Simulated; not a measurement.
# TaC (Fm-3m): modes against biaxial strain in the (001) plane, part 2 of 2

Wanted: the shifts of the zone-centre modes of TaC (Fm-3m) with strain.

DFT LDA, scalar-relativistic, plane waves, PAW; PAW set soft_1.

So far, highest optical mode at the zone centre (no LO-TO term) (cm⁻¹): step 4 (zone-centre response at rest) 574.

The database entry behind the starting cell differs from later determinations by our own check (0.1 to 0.3 % short, probably kX units), so it need not match the best structure at ambient conditions.

## 5. Relaxation of a member: biaxial strain of +4 % in the (001) plane

The cell takes a biaxial strain of +4 % in the (001) plane. The strained lengths are held, while the rest of the cell and the atoms relax.

input.yaml

```yaml
crystal:
  lattice:
    - [0.0, 2.2951597533, 2.1880498728]
    - [2.2951597533, 0.0, 2.1880498728]
    - [2.2951597533, 2.2951597533, 0.0]
  atoms:
    - { symbol: C, position: [0.5, 0.5, 0.5] }
    - { symbol: Ta, position: [0.0, 0.0, 0.0] }
  conventional_axes: [[-1, 1, 1], [1, -1, 1], [1, 1, -1]]
kpoints:
  mp_grid: { grid: [16, 16, 16] }
hamiltonian:
  xc: lda
  pseudopotentials: { kind: paw, paw: { folder: soft_1 }, xc_functional: pbe }
scf:
  occupations: { method: methfessel_paxton, width: 0.2 }
output:
  forces: true
  stress: true
  eigenvalues: true
relax:
  adjacent_minimum: "off"
  f_tol: 0.001
  max_steps: 60
  cell: { stress_tol: 0.01, fix: [a, b, gamma] }
```

Started as:

```
> dft run input.yaml --threads 4 --pin off --max-ram 10240MiB --backend cpu --events-out ev --progress --plain --runs-dir out
```

Numbers of over 12 decimals in the logs are rounded to 6 here.

Output:

```text
[...]
Crystal: 2 atoms, lattice volume = 23.052 Å³
Basis set: ecut = 420 eV, 443 PW (Γ)
Bands: 13, of which v1, the nominal top of the filled ones, is band 9 counted from 1 (8 counted from 0)
Symmetry: 16 space group operations
[...]
k-points: 349 of 4096
[...]
k-point 348: bands = [... 5 lower, 14.3594, 14.6629, 16.8159, 16.8159, 21.2352, 22.5633, 22.5633, 25.4127]
--- Relaxed structure (4 steps of the walk, 4 accepted, 2 SCFs on fresh bases) ---
[...]
cell:  # Å, volume = 22.9674 Å³
    - [0.0, 2.2951597533, 2.180002]
    - [2.2951597533, 0.0, 2.180002]
    - [2.2951597533, 2.2951597533, 0.0]
  atoms:
    - { symbol: C, position: [0.500000, 0.500000, 0.5] }
    - { symbol: Ta, position: [0, 0, 0] }
[key lines of the parts left out:]
SCF converged after 3 iterations
Free energy (F): -9927.561768 eV
Fermi energy:    18.769723 eV
P = ⅓ Tr σ = -18.9080 GPa (-189.080 kbar)
```

Run time: 12 s. Hardware: 4 threads of Intel Xeon at 2.70GHz, shared host; peak memory 0.46 GiB.

Relaxation path:

```tsv
step	energy less that of the first step (eV)	largest force component (eV/Å)	pressure (GPa)	volume (Å³)
1	0.0000	0.0000	-20.15	23.05
2	-0.0009	0.0000	-18.74	22.96
3	-0.0009	0.0000	-18.91	22.97
4*	-0.0008	0.0000	-18.92	22.97
5	-0.0008	0.0000	-18.91	22.97
6*	-0.0008	0.0000	-18.91	22.97
```

Relaxation steps marked * repeat the geometry before them on a plane-wave basis chosen anew for their cell, so energy and pressure can jump there.

The run keeps the 16 symmetry operations that it works with, so distortions that break them were not tested.

```tsv
conventional cell, symmetrised	before	after	change
a (Å)	3.246	3.246	+0.0 %
b (Å)	3.246	3.246	+0.0 %
c (Å)	4.376	4.360	-0.4 %
volume (Å³/atom)	11.53	11.48	-0.4 %
```

Final coordinates:

```xyz
2
Lattice="0.0000 2.2952 2.1800 2.2952 0.0000 2.1800 2.2952 2.2952 0.0000" Properties=species:S:1:pos:R:3 pbc="T T T"
C     2.2952    2.2952    2.1800
Ta    0.0000    0.0000    0.0000
```

This step gave:

```yaml
pressure: -18.91 GPa
volume_per_atom: 11.48 Å³
```

The forces vanish by symmetry.

The cell shrank by 0.4 % in volume.

## 6. Zone-centre modes of the member: biaxial strain of +4 % in the (001) plane

The zone-centre modes follow for biaxial strain of +4 % in the (001) plane.

input.yaml, the sections that differ from step 5:

```yaml
crystal:
  lattice:
    - [0.0, 2.2951597533, 2.1800019549]
    - [2.2951597533, 0.0, 2.1800019549]
    - [2.2951597533, 2.2951597533, 0.0]
  atoms:
    - { symbol: C, position: [0.5, 0.5, 0.5] }
    - { symbol: Ta, position: [0.0, 0.0, 0.0] }
output:
  eigenvalues: true
phonons:
  method: dfpt
# kpoints, hamiltonian, scf: as in step 5
# relax: removed
```

Output:

```text
zone centre: on kpoints.mp_grid the ground state, and the responses unless they are solved on pairs of k-points, stand on 621 of the mesh's 4096 k-points, reduced under 8 symmetry operations, with k and −k counted as one. Each operation leaves every solved displacement unchanged or reverses it
[...]
Crystal: 2 atoms, lattice volume = 22.967 Å³
Basis set: ecut = 420 eV, 443 PW (Γ), exchange–correlation on 48×48×48 points (8 copies of the dense FFT grid, shifted against one another)
Bands: 13, of which v1, the nominal top of the filled ones, is band 9 counted from 1 (8 counted from 0)
Symmetry: 16 space group operations
k-points: 621 of 4096 (irreducible under 8 space group operations)
[...]
SCF iter   1: F=—  HF=-9928.437661 eV  |F-HF|=—  |Δ(HF+E_count)|=         —  Δρ=1.02e-1  dr2=3.47e0  ethr=3.10e-3  ⟨swp⟩=5.0  Hψ=87379  notcnv=0
[...]
SCF iter   8: F=-9927.561768 eV  HF=-9927.561768 eV  |F-HF|=5.46e-12  |Δ(HF+E_count)|=  2.78e-10  S|Δr|=    0.00e0  Δρ=2.66e-7  dr2=9.48e-12  ethr=1.00e-12  ⟨swp⟩=10.1  Hψ=56610  notcnv=0
SCF 1 converged in 8 iterations: F = -9927.561768 eV  dr2 = 9.48e-12
[...]
SCF converged after 8 iterations
[...]
Free energy (F): -9927.561768 eV
[...]
Internal energy: -9927.561002 eV  (E = F + TS)
E sigma→0 (E₀):  -9927.561577 eV
Entropy (-TS):   -0.000766 eV (-0.383 meV/atom)
Fermi energy:    18.769722 eV
[...]
--- Band table (eV; the first three rows and the last of 621) ---
  k-point 0: bands = [... 5 lower, 17.2829, 17.2829, 17.8420, 18.2193, 18.2193, 18.4882, 19.0135, 19.4923, ... 4 higher]
  k-point 1: bands = [... 5 lower, 16.8378, 17.0265, 17.4000, 17.8449, 18.0695, 18.6683, 19.8554, 20.3174, ... 4 higher]
  k-point 2: bands = [... 5 lower, 15.8696, 16.2205, 16.5269, 18.0113, 18.2082, 19.0490, 21.1187, 21.6268, ... 4 higher]
  k-point 620: bands = [... 5 lower, 14.3594, 14.6629, 16.8159, 16.8159, 21.2352, 22.5633, 22.5633, 25.4127, ... 4 higher]
[...]
ASR residual: 1.734e-4 → 0.000e0 eV/Å²; symmetrization residual: 1.417e-6 eV/Å²
  ASR residual per site (eV/Å²): 1.73e-4 1.17e-4
  Γ frequencies (cm⁻¹): 0.00 0.00 0.00 434.88 434.88 611.00
[...]
```

Wall time 29 s (4 threads); peak memory 0.86 GiB; 96 s of CPU time.

Numbers from this step:

| Property | Result |
| --- | --- |
| sum-rule residual before enforcement | 1.73e-4 eV/Å² |
| point group | 4/mmm |
| highest optical mode at the zone centre (no LO-TO term) | 611 cm⁻¹ |
| lowest optical zone-centre mode | 434.9 cm⁻¹ |

Patterns of degenerate modes are one choice out of their space. The modes at Γ (shares of kinetic energy by element, %):

```tsv
mode	frequency (cm⁻¹)	symmetry	C %	Ta %
1	0.0	acoustic	6	94
2	0.0	acoustic	6	94
3	0.0	acoustic	6	94
4	434.9	Eu	94	6
5	434.9	Eu	94	6
6	611.0	A2u	94	6
```

Displacements in mode 5 (434.9 cm⁻¹), the largest set to 1:
```
C1   0.00  1.00  0.00
Ta2  0.00 -0.07  0.00
```

Displacements in mode 6 (611.0 cm⁻¹), the largest set to 1:
```
C1   0.00  0.00  1.00
Ta2  0.00  0.00 -0.07
```

The lowest optical mode is real, 435 cm⁻¹, and the highest lies at 611.0 cm⁻¹.

Between step 4 and this run (strain 4 %) the value for the highest optical mode at the zone centre (no LO-TO term) moves from 574 cm⁻¹ to 611 cm⁻¹ (+6 %).

## 7. Relaxation of a member: biaxial strain of -4 % in the (001) plane

The cell takes a biaxial strain of -4 % in the (001) plane. The strained lengths are held, while the rest of the cell and the atoms relax.

input.yaml, the sections that differ from step 6:

```yaml
crystal:
  lattice:
    - [0.0, 2.1186090029, 2.2269429216]
    - [2.1186090029, 0.0, 2.2269429216]
    - [2.1186090029, 2.1186090029, 0.0]
  atoms:
    - { symbol: C, position: [0.5, 0.5, 0.5] }
    - { symbol: Ta, position: [0.0, 0.0, 0.0] }
  conventional_axes: [[-1, 1, 1], [1, -1, 1], [1, 1, -1]]
output:
  forces: true
  stress: true
  eigenvalues: true
relax:
  adjacent_minimum: "off"
  f_tol: 0.001
  max_steps: 60
  cell: { stress_tol: 0.01, fix: [a, b, gamma] }
# kpoints, hamiltonian, scf: as in step 6
# phonons: removed
```

Output:

```text
[...]
Crystal: 2 atoms, lattice volume = 19.991 Å³
Basis set: ecut = 420 eV, 371 PW (Γ)
Bands: 13, of which v1, the nominal top of the filled ones, is band 9 counted from 1 (8 counted from 0)
Symmetry: 16 space group operations
[...]
k-points: 349 of 4096
[...]
k-point 348: bands = [... 5 lower, 16.6285, 16.7218, 20.2573, 20.2573, 24.6982, 26.3796, 26.3796, 29.2138]
--- Relaxed structure (3 steps of the walk, 3 accepted, 1 SCFs on fresh bases) ---
[...]
cell:  # Å, volume = 20.0774 Å³
    - [0.0, 2.1186090029, 2.236532]
    - [2.1186090029, 0.0, 2.236532]
    - [2.1186090029, 2.1186090029, 0.0]
  atoms:
    - { symbol: C, position: [0.5, 0.5, 0.5] }
    - { symbol: Ta, position: [0, 0, 0] }
[key lines of the parts left out:]
SCF converged after 5 iterations
Free energy (F): -9927.504463 eV
Fermi energy:    21.699318 eV
P = ⅓ Tr σ = 30.8664 GPa (308.664 kbar)
```

Run time: 8.1 s. Hardware: 4 threads; peak memory 0.45 GiB.

Step by step:

```tsv
step	energy less that of the first step (eV)	largest force component (eV/Å)	pressure (GPa)	volume (Å³)
1	0.0000	0.0000	32.55	19.99
2	-0.0007	0.0000	30.70	20.09
3	-0.0008	0.0000	30.86	20.08
4*	-0.0009	0.0000	30.87	20.08
```

Relaxation steps marked * repeat the geometry before them on a plane-wave basis chosen anew for their cell, so energy and pressure can jump there.

Forces are held to the 16 operations that the run works with; a distortion that breaks them can't arise in this run.

```tsv
conventional cell, symmetrised	before	after	change
a (Å)	2.996	2.996	-0.0 %
b (Å)	2.996	2.996	-0.0 %
c (Å)	4.454	4.473	+0.4 %
volume (Å³/atom)	10.00	10.04	+0.4 %
```

Final coordinates:

```xyz
2
Lattice="0.0000 2.1186 2.2365 2.1186 0.0000 2.2365 2.1186 2.1186 0.0000" Properties=species:S:1:pos:R:3 pbc="T T T"
C     2.1186    2.1186    2.2365
Ta    0.0000    0.0000    0.0000
```

Numbers from this step:

```yaml
pressure: 30.87 GPa
volume_per_atom: 10.04 Å³
```

The forces vanish by symmetry.

## 8. Zone-centre modes of the member: biaxial strain of -4 % in the (001) plane

The zone-centre modes follow for biaxial strain of -4 % in the (001) plane.

input.yaml, the sections that differ from step 7:

```yaml
crystal:
  lattice:
    - [0.0, 2.1186090029, 2.2365317466]
    - [2.1186090029, 0.0, 2.2365317466]
    - [2.1186090029, 2.1186090029, 0.0]
  atoms:
    - { symbol: C, position: [0.5, 0.5, 0.5] }
    - { symbol: Ta, position: [0.0, 0.0, 0.0] }
output:
  eigenvalues: true
phonons:
  method: dfpt
# kpoints, hamiltonian, scf: as in step 7
# relax: removed
```

Output:

```text
[...]
Crystal: 2 atoms, lattice volume = 20.077 Å³
Basis set: ecut = 420 eV, 371 PW (Γ), exchange–correlation on 48×48×48 points (8 copies of the dense FFT grid, shifted against one another)
Bands: 13, of which v1, the nominal top of the filled ones, is band 9 counted from 1 (8 counted from 0)
Symmetry: 16 space group operations
k-points: 621 of 4096 (irreducible under 8 space group operations)
[...]
k-point 2: bands = [... 5 lower, 18.4473, 18.7766, 19.1971, 20.8258, 21.0604, 22.0635, 24.3064, 25.3041, ... 4 higher]
  k-point 620: bands = [... 5 lower, 16.6285, 16.7218, 20.2573, 20.2573, 24.6982, 26.3796, 26.3796, 29.2138, ... 4 higher]
[...]
ASR residual: 5.858e-5 → 0.000e0 eV/Å²; symmetrization residual: 1.239e-6 eV/Å²
  ASR residual per site (eV/Å²): 3.29e-5 5.86e-5
  Γ frequencies (cm⁻¹): 0.00 0.00 0.00 494.91 714.61 714.61
[...]
[key lines of the parts left out:]
SCF converged after 8 iterations
Free energy (F): -9927.504463 eV
Fermi energy:    21.699318 eV
```

Wall time 21 s (4 threads); peak memory 0.81 GiB; 70 s of CPU time.

Numbers from this step:

```yaml
sum_rule_residual_before_enforcement: 5.86e-5 eV/Å²
highest_optical_mode_at_the_zone_centre_no_lo_to_term: 714.6 cm⁻¹
lowest_optical_zone_centre_mode: 494.9 cm⁻¹
```

Patterns of degenerate modes are one choice out of their space. The modes at Γ (shares of kinetic energy by element, %):

```tsv
mode	frequency (cm⁻¹)	symmetry	C %	Ta %
1	0.0	acoustic	6	94
2	0.0	acoustic	6	94
3	0.0	acoustic	6	94
4	494.9	A2u	94	6
5	714.6	Eu	94	6
6	714.6	Eu	94	6
```

The lowest optical mode is real, 495 cm⁻¹, and the highest lies at 714.6 cm⁻¹.

For the highest optical mode at the zone centre (no LO-TO term), step 4 gave 574 cm⁻¹; this run, with strain -4 %, gives 715 cm⁻¹ (+24 %).

## 9. The series together

The members are set side by side, also those not shown above.

Stress is positive in compression; energies are extrapolated to zero smearing, and E0 is that at rest; the edges not held and the atoms are relaxed in each cell; all runs use 16×16×16 k points and Methfessel-Paxton smearing of 0.2 eV. State of the crystal along the series:

```tsv
strain (%)	in-plane stress (GPa)	free strain along [001] (%)	E - E0 (meV/atom)
-4	46.3	1.343	115.1
-3	33.16	0.9089	63.27
-2	21.16	0.535	27.37
-1	10.03	0.2508	6.617
0	1.19e-4	0	0
1	-8.865	-0.253	6.115
2	-16.55	-0.5257	23.64
3	-22.98	-0.8534	51
4	-28.36	-1.218	86.45
```

Optical modes are counted from below at rest and tracked from member to member by their patterns, and modes that stay within 0.3 cm⁻¹ of each other stand once; labels, where given, are those at rest; the edges not held and the atoms are relaxed in each cell; all runs use 16×16×16 k points and Methfessel-Paxton smearing of 0.2 eV. Optical modes along the series:

```tsv
strain (%)	optical mode 1 T1u, doublet (cm⁻¹)	optical mode 2 T1u, singlet (cm⁻¹)
-4	714.6	494.9
-3	680.1	519.1
-2	645.4	540.3
-1	610	558.9
0	574.3	574.3
1	538.5	586
2	502.9	595.2
3	468.5	603.3
4	434.9	611
```

Value and slope at zero strain of a cubic (a lower polynomial where under five rows exist) through the rows within 2 % of rest. Slopes at rest:

```tsv
mode	frequency (cm⁻¹)	shift per percent of strain (cm⁻¹)	shift per GPa of compressive stress (cm⁻¹)
optical mode 1 T1u, doublet	574.3	-35.78	3.78
optical mode 2 T1u, singlet	574.2	13.45	-1.42
```

## 10. Outcome

```json
{"members": "9", "highest optical mode at the zone centre (no LO-TO term), at rest": "574.3 cm⁻¹", "biaxial modulus in the (001) plane": "946 GPa", "optical mode 1 T1u, doublet, shift per percent": "-35.78 cm⁻¹", "optical mode 2 T1u, singlet, shift per percent": "13.45 cm⁻¹"}
```

**Reading.** The stress changes by 9.46 GPa for each percent, a biaxial modulus of 946 GPa in the (001) plane. For each percent the free edge responds with -0.25 %. The strain lowers the symmetry: the level at 574.3 cm⁻¹ splits, into 714.6 and 494.9 cm⁻¹ at -4 %. Within 2 % of rest optical mode 2 T1u, singlet bends away from a straight line, so a single slope holds only near rest. The fastest shift in the table of slopes is -35.8 cm⁻¹ for each percent (optical mode 1 T1u, doublet), or 3.8 cm⁻¹ for each GPa of compressive stress. For small strain, the measured shift of a line that Raman or infrared light can see, divided by its slope, estimates the stress, if the state of stress is of this kind. These are harmonic frequencies at zero temperature: anharmonic shifts, linewidths and thermal expansion are left out. Spin-orbit coupling is left out, which can matter for the heavy elements here. With no gap, or one that is small against the smearing, the frequencies hang on the k mesh and the smearing, most of all near Kohn anomalies. The runs are without spin polarisation, although the cell has an odd electron count. The PAW files were made for PBE; the program adapts parts of them to the functional of the run, but their partial waves stay those of PBE, an approximation that was not tested in this session. Only the zone centre was solved, so an instability at another wavevector cannot show here.

[Logs are printed without paths, hosts, clocks, repeated set-up lines and the standing remarks that a program may print on its own settings, such as how far it seeks lower states.]

[Hosts, paths, dates, database ids (printed as entryN), source tags and the programs' standing remarks are cut or masked in the printed files.]
